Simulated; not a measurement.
# WSeS (model structure): second-harmonic generation and kin

Aim: the second-order susceptibility of WSeS (model structure), which has no centre of inversion. The structure is a model built here, which may or may not match a known phase.

Program: an electronic-structure code. Level of theory: DFT, PBE, plane-wave PAW, default files, scalar-relativistic, independent-particle optical response without local fields. Results are calculated unless marked as measured.

### Step 1. Set-up

The cell holds 3 atoms: 1 W, 1 Se and 1 S. Cell: a = 3.299 Å, b = 3.299 Å, c = 30.264 Å, α = 90.0°, β = 90.0°, γ = 120.0°. The S of the upper face replaced by Se in a single layer of WS2. Vacuum lies along c. The height across the vacuum is the one that the program set for its solve, not the one typed.

### Step 2. Relaxation

The structure was built or cut out here, so it is relaxed before any spectrum is computed.

This step: DFT, PBE, plane-wave PAW, default files, scalar-relativistic, relaxation.

Input file input.yaml:

```yaml
crystal:
  lattice:
    - [3.2990472, 0.0, 0.0]
    - [-1.6495236, 2.85705868, 0.0]
    - [0.0, 0.0, 19.11892362]
  atoms:
    - { symbol: W, position: [0.66666667, 0.33333333, 0.5] }
    - { symbol: Se, position: [0.0, 0.0, 0.58452647] }
    - { symbol: S, position: [0.0, 0.0, 0.41547353] }
  periodic: [true, true, false]
kpoints:
  mp_grid: { grid: [9, 9, 1] }
scf:
  occupations: { method: fermi_dirac, width: 0.05 }
hamiltonian:
  xc: pbe
  pseudopotentials: { kind: paw }
output:
  forces: true
  stress: true
relax:
  f_tol: 0.02
  max_steps: 50
  cell: {}
```

Started as:

```
$ dft run input.yaml --threads 4 --pin off --max-ram 8192MiB --backend cpu --events-out ev --progress --plain --runs-dir out
```

Numbers of over 12 decimals in the logs are rounded to 6 here.

What it wrote:

```text
[...]
F+E_penalty+E_count = -16758.01820626 eV   max|allowed force component| = 7.987e-3 eV/Å   (the final SCF, on the basis selected at the relaxed cell)
  cell:  # Å, volume = 277.1361 Å³
    - [3.251745, 0, 0]
    - [-1.625873, 2.816094, 0]
    - [0, 0, 30.264220]
  atoms:
    - { symbol: W, position: [0.666667, 0.333333, 0.313933] }
    - { symbol: Se, position: [4.934324549294137e-17, -4.7287277120297695e-17, 0.370540] }
    - { symbol: S, position: [4.934324549294137e-17, -4.7287277120297695e-17, 0.263127] }
[key lines of the parts left out:]
SCF converged after 7 iterations
Free energy (F): -16758.018206 eV
Fermi energy:    -4.570284 eV
P = ½ c Tr σ = 0.0312 N/m
```

Elapsed: 12 s, on 4 threads of Intel Xeon Platinum 8375C at 2.90GHz (Ice Lake), shared host; peak memory 0.65 GiB.

With the open boundary the program solves in a cell lengthened to 30.3 Å along the normal; volumes below are of that cell.

The steps of the relaxation:

```tsv
step	energy less that of the first step (eV)	largest force component (eV/Å)	volume (Å³)
1	0.0000	2.4922	285.26
2	-0.0762	1.6429	274.92
3	-0.1278	0.0886	278.02
4	-0.1284	0.0272	277.38
5	-0.1284	0.0081	277.14
6*	-0.1281	0.0080	277.14
```

Relaxation steps marked * repeat the geometry before them on a plane-wave basis chosen anew for their cell, so energy and pressure can jump there.

The run keeps the 6 symmetry operations that it works with, so distortions that break them were not tested.

```tsv
cell as run	before	after	change
a (Å)	3.299	3.252	-1.4 %
b (Å)	3.299	3.252	-1.4 %
```

The atoms that moved most (Å, along periodic axes as changes of fractional coordinates times the final cell, across vacuum about the mean position):

```tsv
atom	dx	dy	dz	length
W1	0.000	0.000	-0.059	0.059
Se2	0.000	0.000	0.039	0.039
S3	0.000	0.000	0.020	0.020
```

Final coordinates:

```
W Se S
1.0
     3.25175    0.00000    0.00000
    -1.62587    2.81609    0.00000
     0.00000    0.00000   30.26422
W Se S
1 1 1
Direct
  0.66667 0.33333 0.31393
  0.00000 0.00000 0.37054
  0.00000 0.00000 0.26313
```

The relaxation ends with a largest force component of 0.0080 eV/Å.

### Step 3. Ground state and bands

First the ground state: is it a metal or has it a gap?

This step: DFT, PBE, plane-wave PAW, default files, scalar-relativistic, ground state.

Input file input.yaml:

```yaml
crystal:
  lattice:
    - [3.2517451307, 0.0, 0.0]
    - [-1.6258725654, 2.8160938898, 0.0]
    - [0.0, 0.0, 30.2642204952]
  atoms:
    - { symbol: W, position: [0.6666666667, 0.3333333333, 0.3139329017] }
    - { symbol: Se, position: [0.0, 0.0, 0.3705404012] }
    - { symbol: S, position: [0.0, 0.0, 0.2631270305] }
  periodic: [true, true, false]
kpoints:
  mp_grid: { grid: [9, 9, 1] }
  band_path:
    path:
      - [0.0, 0.0, 0.0]
      - [0.5, 0.0, 0.0]
      - [0.33333333, 0.33333333, 0.0]
      - [0.0, 0.0, 0.0]
    npoints: 20
scf:
  occupations: { method: fermi_dirac, width: 0.05 }
  n_extra_bands: 7
hamiltonian:
  xc: pbe
  pseudopotentials: { kind: paw }
output:
  forces: true
  stress: true
  populations: true
  write_bands: true
  write_density: true
  write_potential: true
  elf: true
  volumetric_format: npy
```

What it wrote:

```text
[...]
Crystal: 3 atoms, lattice volume = 277.136 Å³
Basis set: ecut = 420 eV, 5525 PW (Γ), exchange–correlation on 48×48×432 points (8 copies of the dense FFT grid, shifted against one another)
Bands: 25, of which v1, the nominal top of the filled ones, is band 18 counted from 1 (17 counted from 0)
[...]
k-points: 12 of 81 (time reversal used)
[...]
SCF 1 converged in 9 iterations: F = -16758.018206 eV  dr2 = 3.70e-8
[...]
SCF converged after 9 iterations
Free energy (F): -16758.018206 eV
[...]
Fermi energy:    -4.570417 eV
[...]
```

The job ended after 7.5 s (4 threads; peak memory 0.74 GiB; 28 s of CPU time).

This step gave:

```
free energy                  : -16758.0182 eV
Fermi energy                 : -4.570 eV
gap by band count            : 1.700 eV
electrons                    : 36
symmetry operations          : 6
gap on the path              : 1.700 eV
least direct gap on the path : 1.700 eV
```

There is a gap, 1.70 eV on the path. The cell is left with forces up to 0.01 eV/Å after its relaxation.

### Step 4. Spectrum

The spectrum is a sum over vertical transitions between filled and empty bands at the fixed density, so many empty bands are needed.

This step: DFT, PBE, plane-wave PAW, default files, scalar-relativistic, independent-particle optical response without local fields.

input.yaml, the sections that differ from step 3:

```yaml
kpoints:
  mp_grid: { grid: [9, 9, 1] }
scf:
  occupations: { method: fixed }
output:
  optics:
    e_range: [0, 20]
    de: 0.05
    sigma: 0.15
    nscf_kmesh: { grid: [18, 18, 1] }
    bands: { spectra_wanted_up_to: 20 }
# crystal, hamiltonian: as in step 3
```

What it wrote:

```text
[...]
Crystal: 3 atoms, lattice volume = 277.136 Å³
Basis set: ecut = 420 eV, 5525 PW (Γ)
Bands: 22, of which v1, the nominal top of the filled ones, is band 18 counted from 1 (17 counted from 0)
Symmetry: 6 space group operations
[...]
k-points: 12 of 81 (time reversal used)
[...]
SCF iter   1: F=—  HF=-16758.017988 eV  |F-HF|=—  |Δ(HF+E_count)|=         —  Δρ=2.67e-3  dr2=1.09e-1  ethr=1.77e-3  ⟨swp⟩=7.1  Hψ=1412  notcnv=0  defer=22
[...]
SCF iter  12: F=-16758.018195 eV  HF=-16758.018195 eV  |F-HF|=5.82e-11  |Δ(HF+E_count)|=  1.09e-11  Δρ=1.95e-8  dr2=2.20e-12  ethr=1.00e-12  ⟨swp⟩=10.8  Hψ=1594  notcnv=0
SCF 1 converged in 12 iterations: F = -16758.018195 eV  dr2 = 2.20e-12
[...]
NSCF: frozen V_eff on 37 k-points
[...]
output.optics: what the bands over the 101 summed would add to eps1, eps2 and the energy-loss function is held between a lower and an upper bound (5 Lanczos steps). eps1, eps2 and their loss function (loss_summed_bands) are given on every row as the summed bands alone make them. Along an axis, on a row where the two bounds hold the loss function to about 1 % of the greater of itself and 0.5 % of |1/eps|, its cell (loss_completed) is given, with the completed eps1 and eps2 that it is formed of (a cell that is left empty reads nan in the table and null in the record). The two bounds hold it so along every axis on all 401 rows up to 20.000 eV. [rest of the remark cut]
SCF converged after 12 iterations
Free energy (F): -16758.018195 eV
[...]
Internal energy: -16758.018195 eV  (E = F + TS)
E sigma→0 (E₀):  -16758.018195 eV
Fermi energy:    -5.423079 eV
[...]
--- Band table (eV; the first three rows and the last of 12) ---
  k-point 0: bands = [... 14 lower, -7.6282, -6.6921, -6.6921, -5.4854, -2.5190, -2.5190, -2.2844, -2.2844]
  k-point 1: bands = [... 14 lower, -7.9371, -6.9346, -6.7225, -5.5799, -2.9057, -2.6785, -2.5263, -2.1550]
  k-point 2: bands = [... 14 lower, -7.9276, -7.1029, -7.0232, -6.0571, -3.3720, -2.8719, -2.4970, -1.5496]
  k-point 11: bands = [... 14 lower, -9.2020, -8.6569, -7.7333, -5.4231, -3.7233, -2.3221, -1.6770, -0.2440]
```

Wall time 56 s (4 threads); peak memory 1.7 GiB.

Reading the cycles: dr2 is the Hartree energy of the density residual (eV), the measure of convergence; HF is the Harris–Foulkes estimate of the energy, which meets the free energy F at convergence.

Read-outs, printed or worked out from the files:

```
static polarisability along x                         : 7.150 Å
onset (0.5 % absorbance, or the direct gap if higher) : 1.700 eV
strongest absorbance peak                             : 4.035 eV
peak absorbance                                       : 19.90 %
least direct gap on the mesh                          : 1.700 eV
bands summed                                          : 101
spectra valid up to                                   : 27.84 eV
program's estimate of the k-sum error in Im epsilon   : 0.07 %
electrons in the f-sum                                : 23.48
```

The absorbance of the free sheet, E ∥ x or y has structure finer than the step of the table below, so its rows give means over 0.5 eV, whole bins alone (the curve runs from 0 to 20 eV). Peaks (eV: height): 3.05: 18.8, 4.05: 19.9, 5.35: 17.4, 6.40: 17.9, 7.00: 16.6, 8.20: 11.0, 10.85: 14.7.

Absorbance of the free sheet, E ∥ x or y against photon energy; means over each step:

photon energy (eV), absorbance of the free sheet, E ∥ x or y (%) and a bar:
```
      1.0        0.0 
      1.5        0.6 #
      2.0        4.2 #######
      2.5       11.8 ###################
      3.0       17.3 ############################
      3.5       15.1 #########################
      4.0       18.3 ##############################
      4.5       16.5 ###########################
      5.0       14.0 #######################
      5.5       16.5 ###########################
      6.0       15.2 #########################
      6.5       16.2 ###########################
      7.0       14.7 ########################
      7.5        8.9 ###############
      8.0       10.4 #################
      8.5        9.2 ###############
      9.0        9.9 ################
      9.5       11.5 ###################
     10.0       12.2 ####################
     10.5       13.2 ######################
     11.0       13.8 #######################
     11.5       11.7 ###################
     12.0       10.5 #################
     12.5       10.8 ##################
     13.0        9.5 ################
     13.5        7.8 #############
     14.0        7.8 #############
     14.5        7.4 ############
     15.0        6.3 ##########
     15.5        6.2 ##########
     16.0        5.6 #########
     16.5        4.6 ########
     17.0        4.6 ########
     17.5        3.7 ######
     18.0        3.1 #####
     18.5        2.4 ####
     19.0        2.1 ####
     19.5        2.1 ###
```

### Step 5. Second-order susceptibility

The static χ(2) follows from first-order wave functions by the 2n+1 theorem, local fields included.

This step: DFT, PBE, plane-wave PAW, default files, scalar-relativistic, static second-order response by perturbation theory.

Changes to input.yaml since step 4:

```diff
@@ -17,8 +17,3 @@
   pseudopotentials: { kind: paw }
-output:
-  optics:
-    e_range: [0, 20]
-    de: 0.05
-    sigma: 0.15
-    nscf_kmesh: { grid: [18, 18, 1] }
-    bands: { spectra_wanted_up_to: 20 }
+dielectric:
+  raman: true
```

What it wrote:

```text
[...]
Crystal: 3 atoms, lattice volume = 277.136 Å³
Basis set: ecut = 420 eV, 5525 PW (Γ), exchange–correlation on 48×48×432 points (8 copies of the dense FFT grid, shifted against one another)
Bands: 22, of which v1, the nominal top of the filled ones, is band 18 counted from 1 (17 counted from 0)
[...]
k-points: 25 of 81 (irreducible under 2 space group operations, time reversal used)
[...]
SCF 1 converged in 12 iterations: F = -16758.018206 eV  dr2 = 2.06e-12
[...]
DFPT response loops at Γ: preconditioner auto → none (the input reference at scf.mixing.eps_inf says where Resta's filter doesn't serve); β = 0.50; Broyden in place of MSR1
[...]
Bands: 19, of which v1, the nominal top of the filled ones, is band 18 counted from 1 (17 counted from 0)
k-points: 171
[...]
SCF 1 converged in 7 iterations: F = -16758.008248 eV  dr2 = 5.25e-11
[...]
SCF converged after 12 iterations
Free energy (F): -16758.018206 eV
[...]
Fermi energy:    -5.423237 eV
[...]
ε∞ (high-frequency dielectric tensor):
[...]
α∞ (the layer's polarisability for a field applied outside it; Å, Gaussian; ε∞ is over the cell's 30.264 Å):
[...]
solved inside a basis spanned on kpoints, on 18×18×2 k-points transformed towards the longest dipole: ε∞ is read to err by 1.1e-2, Z* by 1.7e-2 e (field_mesh: kpoints solves on kpoints); Z* is corrected for what the basis lacks
[...]
```

Elapsed: 10 min, on 4 threads; peak memory 2.8 GiB; 36 min of CPU time.

Read-outs, printed or worked out from the files:

* largest chi(2) component at low energy: 17.26 nm pm/V

Static second-order susceptibility; symmetry ties some of these components together, cell value times cell height. Chi2, by row:

```tsv
component	χ(2) (nm·pm/V)
xxy	17.26
xxz	-1.41
yyy	-17.26
yyz	-1.41
zzz	-0.09
```

### Step 6. What came out

```
gap on the path                                                      : 1.70 eV
least direct gap on the path                                         : 1.70 eV
static polarisability along x                                        : 7.15 Å
onset (0.5 % absorbance, or the direct gap if higher)                : 1.70 eV
strongest absorbance peak                                            : 4.04 eV
peak absorbance                                                      : 19.9 %
largest chi(2) component at low energy (second-order susceptibility) : 17.3 nm pm/V
```

**Reading.** The largest component at low energy is 17.3 nm pm/V. In the base spectrum excitons and phonon-assisted transitions are missing, and so are local fields; PBE gaps are as a rule too small, which pulls the onset down and the polarisability up. In the base run ε includes the program's bounded estimate of what the bands above those summed add. Spin-orbit coupling is left out although heavy atoms are present. In the base run the cell is 30.3 Å high, and the in-plane polarisability is (ε − 1) times that height over 4π; a run in another cell uses its own height.

[Logs are printed without paths, hosts, clocks, repeated set-up lines and the standing remarks that a program may print on its own settings, such as how far it seeks lower states.]

[Hosts, paths, dates, database ids (printed as entryN), source tags and the programs' standing remarks are cut or masked in the printed files.]
